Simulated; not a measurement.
# TaC (Fm-3m) at temperature and pressure, part 3 of 4

How does compression alter the response of TaC to heat?

DFT RPBE, scalar-relativistic, plane waves, PAW.

So far. Step 2 (Probe on a coarse mesh): The start is under 11 GPa at this level and looks like a metal on this mesh. Step 5 (Tight relaxation): The residual pressure is -2.2e-4 GPa, small enough for phonons.

The database entry behind the starting cell differs from later determinations by our own check (0.1 to 0.3 % short, probably kX units), so it need not match the best structure at ambient conditions.

### 7. The quasi-harmonic study, pressure 2 GPa (continued)

The expansion coefficient by temperature; values in 1e-6/K:

| temperature (K) | volume | principal 1 |
| --- | --- | --- |
| 0 | 0 | 0 |
| 50 | 4.76 | 1.59 |
| 100 | 9.98 | 3.33 |
| 150 | 12.6 | 4.21 |
| 200 | 14.9 | 4.96 |
| 250 | 16.8 | 5.6 |
| 298 | 18.3 | 6.09 |
| 300 | 18.3 | 6.11 |
| 350 | 19.5 | 6.51 |
| 400 | 20.5 | 6.84 |
| 450 | 21.3 | 7.11 |
| 500 | 22.0 | 7.34 |
| 550 | 22.6 | 7.54 |
| 600 | 23.1 | 7.72 |
| 650 | 23.6 | 7.88 |
| 700 | 24.1 | 8.03 |
| 750 | 24.5 | 8.18 |
| 800 | 25.0 | 8.32 |
| 850 | 25.4 | 8.46 |
| 900 | 25.8 | 8.6 |
| 950 | 26.2 | 8.74 |
| 1000 | 26.6 | 8.88 |
| 1050 | 27.1 | 9.02 |
| 1100 | 27.5 | 9.16 |
| 1150 | 27.9 | 9.31 |
| 1200 | 28.4 | 9.46 |

At 298 K the volume expansion is 18.3 × 10⁻⁶/K and B_T is 308 GPa. The program raised the cutoff to 487.2 eV by itself: with no cutoff typed, the study takes about 1.16 times the default for its relaxations and scales it with the volume for the phonons.

### 8. Relaxation under pressure, pressure 10 GPa

The study at pressure needs a start near its own equilibrium, so the cell is first relaxed to that pressure.

input.yaml

```yaml
crystal:
  lattice:
    - [0.0, 2.247418617, 2.247418617]
    - [2.247418617, 0.0, 2.247418617]
    - [2.247418617, 2.247418617, 0.0]
  atoms:
    - { symbol: Ta, position: [0.0, 0.0, 0.0] }
    - { symbol: C, position: [0.5, 0.5, 0.5] }
kpoints:
  mp_grid: { grid: [16, 16, 16] }
hamiltonian:
  xc: rpbe
scf:
  occupations: { method: methfessel_paxton, width: 0.2 }
output:
  forces: true
  stress: true
  eigenvalues: true
relax:
  adjacent_minimum: "off"
  f_tol: 0.001
  max_steps: 60
  cell: { stress_tol: 0.05, p_target: 10.0 }
```

Launch:

```
dft run input.yaml --threads 4 --pin off --max-ram 8192MiB --backend cpu --events-out ev --progress --plain --runs-dir out
```

Numbers of over 12 decimals in the logs are rounded to 6 here.

The log of the run:

```text
[...]
Crystal: 2 atoms, lattice volume = 22.703 Å³
Basis set: ecut = 420 eV, 459 PW (Γ), exchange–correlation on 48×48×48 points (8 copies of the dense FFT grid, shifted against one another)
Bands: 13, of which v1, the nominal top of the filled ones, is band 9 counted from 1 (8 counted from 0)
Symmetry: 48 space group operations
[...]
k-points: 145 of 4096
[...]
k-point 144: bands = [... 5 lower, 14.8889, 15.1756, 15.1756, 21.8307, 21.8307, 24.3621, 25.2280, 26.6140]
--- Relaxed structure (5 steps of the walk, 5 accepted, 2 SCFs on fresh bases) ---
[...]
cell:  # Å, volume = 22.0319 Å³
    - [0, 2.225056, 2.225056]
    - [2.225056, 0, 2.225056]
    - [2.225056, 2.225056, 0]
  atoms:
    - { symbol: Ta, position: [0, 0, 0] }
    - { symbol: C, position: [0.5, 0.5, 0.5] }
[key lines of the parts left out:]
SCF converged after 4 iterations
Free energy (F): -10198.152402 eV
Fermi energy:    20.190029 eV
P = ⅓ Tr σ = 9.9999 GPa (99.999 kbar)
```

It took 4.5 s on 4 threads of Arm Neoverse V2, shared host; peak memory 0.35 GiB.

The steps of the relaxation:

```csv
step,energy less that of the first step (eV),largest force component (eV/Å),pressure (GPa),volume (Å³)
1,0.0000,0.0000,0.00,22.70
2,0.0608,0.0000,18.26,21.55
3,0.0179,0.0000,9.64,22.06
4,0.0191,0.0000,9.99,22.04
5*,0.0201,0.0000,9.93,22.04
6,0.0204,0.0000,10.00,22.03
7*,0.0204,0.0000,10.00,22.03
```

Relaxation steps marked * repeat the geometry before them on a plane-wave basis chosen anew for their cell, so energy and pressure can jump there.

Forces are held to the 48 operations that the run works with; a distortion that breaks them can't arise in this run.

```
conventional cell, symmetrised  before  after  change
                         a (Å)   4.495  4.450  -1.0 %
                         b (Å)   4.495  4.450  -1.0 %
                         c (Å)   4.495  4.450  -1.0 %
              volume (Å³/atom)   11.35  11.02  -3.0 %
```

The relaxed structure:

```xyz
2
Lattice="0.0000 2.2251 2.2251 2.2251 0.0000 2.2251 2.2251 2.2251 0.0000" Properties=species:S:1:pos:R:3 pbc="T T T"
Ta    0.0000    0.0000    0.0000
C     2.2251    2.2251    2.2251
```

Numbers from this step:

| Quantity | Value |
| --- | --- |
| pressure | 10.000 GPa |
| volume per atom | 11.02 Å³ |

### 9. Phonons on strained cells, pressure 10 GPa

The study relaxes the crystal at several strains, solves the phonons on some of them and minimises the free energy at each temperature (static energy, vibrations, the electrons in a metal, and PV under a set pressure); the q-mesh sets how far the force constants reach.

input.yaml, the sections that differ from step 8:

```yaml
crystal:
  lattice:
    - [0.0, 2.2250558144, 2.2250558144]
    - [2.2250558144, 0.0, 2.2250558144]
    - [2.2250558144, 2.2250558144, 0.0]
  atoms:
    - { symbol: Ta, position: [0.0, 0.0, 0.0] }
    - { symbol: C, position: [0.5, 0.5, 0.5] }
output:
  eigenvalues: true
phonons:
  method: dfpt
  qmesh: [4, 4, 4]
  temperatures: { t_max: 1200.0, t_step: 50 }
  thermal_expansion: { pressure: 10.0 }
# kpoints, hamiltonian, scf: as in step 8
# relax: removed
```

The log of the run:

```text
[...]
Crystal: 2 atoms, lattice volume = 22.032 Å³
Basis set: ecut = 487.2 eV, 537 PW (Γ), exchange–correlation on 48×48×48 points (8 copies of the dense FFT grid, shifted against one another)
Bands: 13, of which v1, the nominal top of the filled ones, is band 9 counted from 1 (8 counted from 0)
Symmetry: 48 space group operations
[...]
k-points: 145 of 4096
[...]
SCF iter   1: F=—  HF=-10198.154890 eV  |F-HF|=—  |Δ(HF+E_count)|=         —  Δρ=2.79e-3  dr2=5.97e-4  ethr=1.77e-3  ⟨swp⟩=5.3  Hψ=9436  notcnv=0
[...]
SCF iter   7: F=-10198.155198 eV  HF=-10198.155198 eV  |F-HF|=1.82e-12  |Δ(HF+E_count)|=  2.18e-11  S|Δr|=    0.00e0  Δρ=1.62e-7  dr2=2.05e-12  ethr=1.00e-12  ⟨swp⟩=6.7  Hψ=8143  notcnv=0
SCF 1 converged in 7 iterations: F = -10198.155198 eV  dr2 = 2.05e-12
[...]
relax step   1: F+E_penalty+E_count = -10198.15519750 eV  Δ(F+E_penalty+E_count) = +0.000e0 eV  max|allowed force component| = 4.339e-30 eV/Å  Δτ_max = 0.0000 Å  (7 SCF iters, accepted)
SCF converged after 7 iterations
[...]
Free energy (F): -10198.155198 eV
[...]
Internal energy: -10198.158298 eV  (E = F + TS)
E sigma→0 (E₀):  -10198.155973 eV
Entropy (-TS):   0.003101 eV (1.550 meV/atom)
Fermi energy:    20.189609 eV
[...]
--- Stress (GPa, compression-positive) ---
        9.957596      -0.000000       0.000000
       -0.000000       9.957596       0.000000
       -0.000000      -0.000000       9.957596
  P = ⅓ Tr σ = 9.9576 GPa (99.576 kbar)
--- Band table (eV; the first three rows and the last of 145) ---
  k-point 0: bands = [... 5 lower, 18.8774, 18.8774, 18.8774, 19.7041, 19.7041, 19.7041, 20.8735, 20.8735]
  k-point 1: bands = [... 5 lower, 18.2629, 18.6080, 18.6080, 19.3614, 19.3614, 20.0799, 21.7055, 21.7055]
  k-point 2: bands = [... 5 lower, 17.2199, 17.7279, 17.7279, 19.5437, 19.5437, 20.5020, 23.0524, 23.0524]
  k-point 144: bands = [... 5 lower, 14.8889, 15.1755, 15.1755, 21.8303, 21.8303, 24.3621, 25.2278, 26.6143]
── thermal expansion: 3 new cells, 3 in all ──
thermal expansion: relaxation of cell 2
thermal expansion: relaxation of cell 3
── thermal expansion: 2 new cells, 5 in all ──
thermal expansion: relaxation of cell 4
thermal expansion: lower-state search of cell 4
thermal expansion: electrons of cell 4
thermal expansion: phonons of cell 4
[...]
thermal expansion: relaxation of cell 5
thermal expansion: electrons of cell 1
thermal expansion: electrons of cell 2
thermal expansion: electrons of cell 3
thermal expansion: electrons of cell 5
thermal expansion: phonons of cell 5
[...]
── thermal expansion: 5 new cells, 10 in all ──
thermal expansion: relaxation of cell 6
thermal expansion: relaxation of cell 7
thermal expansion: relaxation of cell 8
thermal expansion: relaxation of cell 9
thermal expansion: relaxation of cell 10
thermal expansion: electrons of cell 6
thermal expansion: electrons of cell 7
thermal expansion: electrons of cell 8
thermal expansion: electrons of cell 9
thermal expansion: electrons of cell 10
thermal expansion: phonons of cell 6
[...]
thermal expansion: phonons of cell 7
[...]
--- Relaxed structure (1 steps of the walk, 1 accepted, 0 SCFs on fresh bases) ---
  F+E_penalty+E_count = -10198.15519750 eV   max|allowed force component| = 4.339e-30 eV/Å
  atoms:
    - { symbol: Ta, position: [0.0, 0.0, 0.0] }
    - { symbol: C, position: [0.5, 0.5, 0.5] }
--- Thermal expansion: 10 cells in 3 rounds, 10 GPa ---
  no lower state was reached at cell 4; its state was not examined: fill_not_monotonic
  without vibrations: a 3.14658, b 3.14658, c 3.14658 Å, V 22.0293 Å³, B 354.38 GPa
  at 0 K: a 3.15170, b 3.15170, c 3.15170 Å, V 22.1370 Å³, B 349.05 GPa
  zero-point expansion: a +0.163, b +0.163, c +0.163, V +0.489 %
[...]
0.00    3.15170    3.15170    3.15170    22.1370 |    0.00    0.00    0.00    0.00 |    9.35 |     0.000     0.000 |   349.05   349.05
   150.00    3.15258    3.15258    3.15258    22.1555 |    3.51    3.51    3.51   10.54 |   13.20 |    24.065    23.988 |   346.67   347.79
   298.15    3.15463    3.15463    3.15463    22.1989 |    5.15    5.15    5.15   15.45 |       - |    37.219    36.894 |   342.05   345.07
   400.00    3.15640    3.15640    3.15640    22.2362 |    5.80    5.80    5.80   17.41 |   16.52 |    42.355    41.805 |   338.37   342.82
   550.00    3.15930    3.15930    3.15930    22.2976 |    6.39    6.39    6.39   19.18 |   17.66 |    46.580    45.676 |   332.60   339.18
   700.00    3.16243    3.16243    3.16243    22.3639 |    6.79    6.79    6.79   20.36 |   18.50 |    48.990    47.714 |   326.55   335.28
   850.00    3.16573    3.16573    3.16573    22.4340 |    7.10    7.10    7.10   21.30 |   19.19 |    50.617    48.948 |   320.27   331.18
  1000.00    3.16917    3.16917    3.16917    22.5072 |    7.38    7.38    7.38   22.15 |   19.79 |    51.876    49.789 |   313.77   326.92
  1150.00    3.17275    3.17275    3.17275    22.5835 |    7.66    7.66    7.66   22.98 |   20.34 |    52.955    50.419 |   307.06   322.50
  1200.00    3.17397    3.17397    3.17397    22.6096 |    7.75    7.75    7.75   23.26 |   20.52 |    53.292    50.599 |   304.77   320.99
[...]
vibrations' free energy: its fit passes through its cells
[...]
free energies summed between the sampled wave vectors
[...]
```

The job ended after 21 min (4 threads; peak memory 3.7 GiB).

This step gave:

```yaml
pressure: 9.958 GPa
volume_expansion_coefficient_at_298_k: 15.45 1e-6/K
c_p_at_298_k: 18.61 J/mol-atom/K
entropy_at_298_k: 20.73 J/mol-atom/K
isothermal_bulk_modulus_at_298_k: 342.1 GPa
grueneisen_parameter_at_298_k: 1.915
volume_at_298_k: 11.10 Å³/atom
principal_linear_expansion_coefficients_at_298_k: 5.149, 5.149, 5.149 1e-6/K
```

Strained cells of the study; zero-point energy where phonons were solved; the pressures are stresses at a fixed cutoff and can carry an offset from the finite basis. Expansion cells, by row:

```
cell  |a| (Å)  |b| (Å)  |c| (Å)  V (Å³/atom)  E - E_lowest (meV/atom)  pressure, compression positive (GPa)  gap (eV)  zero-point energy (meV/atom)
   1    3.147    3.147    3.147        11.02                     9.87                                 9.949         -                             -
   2    3.172    3.172    3.172        11.28                    0.151                                 1.885         -                             -
   3    3.122    3.122    3.122        10.76                    33.12                                 18.84         -                             -
   4    3.147    3.147    3.147        11.02                    9.816                                  9.92         -                         71.42
   5    3.163    3.163    3.163        11.18                    2.221                                 4.782         -                         69.65
   6    3.171    3.171    3.171        11.27                    0.267                                 2.146         -                         68.69
   7    3.183    3.183    3.183         11.4                        0                                -1.471         -                         67.33
   8    3.116    3.116    3.116        10.69                    41.07                                 21.18         -                             -
   9    3.131    3.131    3.131        10.85                    22.71                                 15.38         -                             -
  10    3.202    3.202    3.202         11.6                    5.022                                -6.573         -                             -
```

(Part 3 of 4 ends here.)

[Logs are printed without paths, hosts, clocks, repeated set-up lines and the standing remarks that a program may print on its own settings, such as how far it seeks lower states.]

[Hosts, paths, dates, database ids (printed as entryN), source tags and the programs' standing remarks are cut or masked in the printed files.]

[A step with changed settings may run another functional than the one named; its input shows which.]
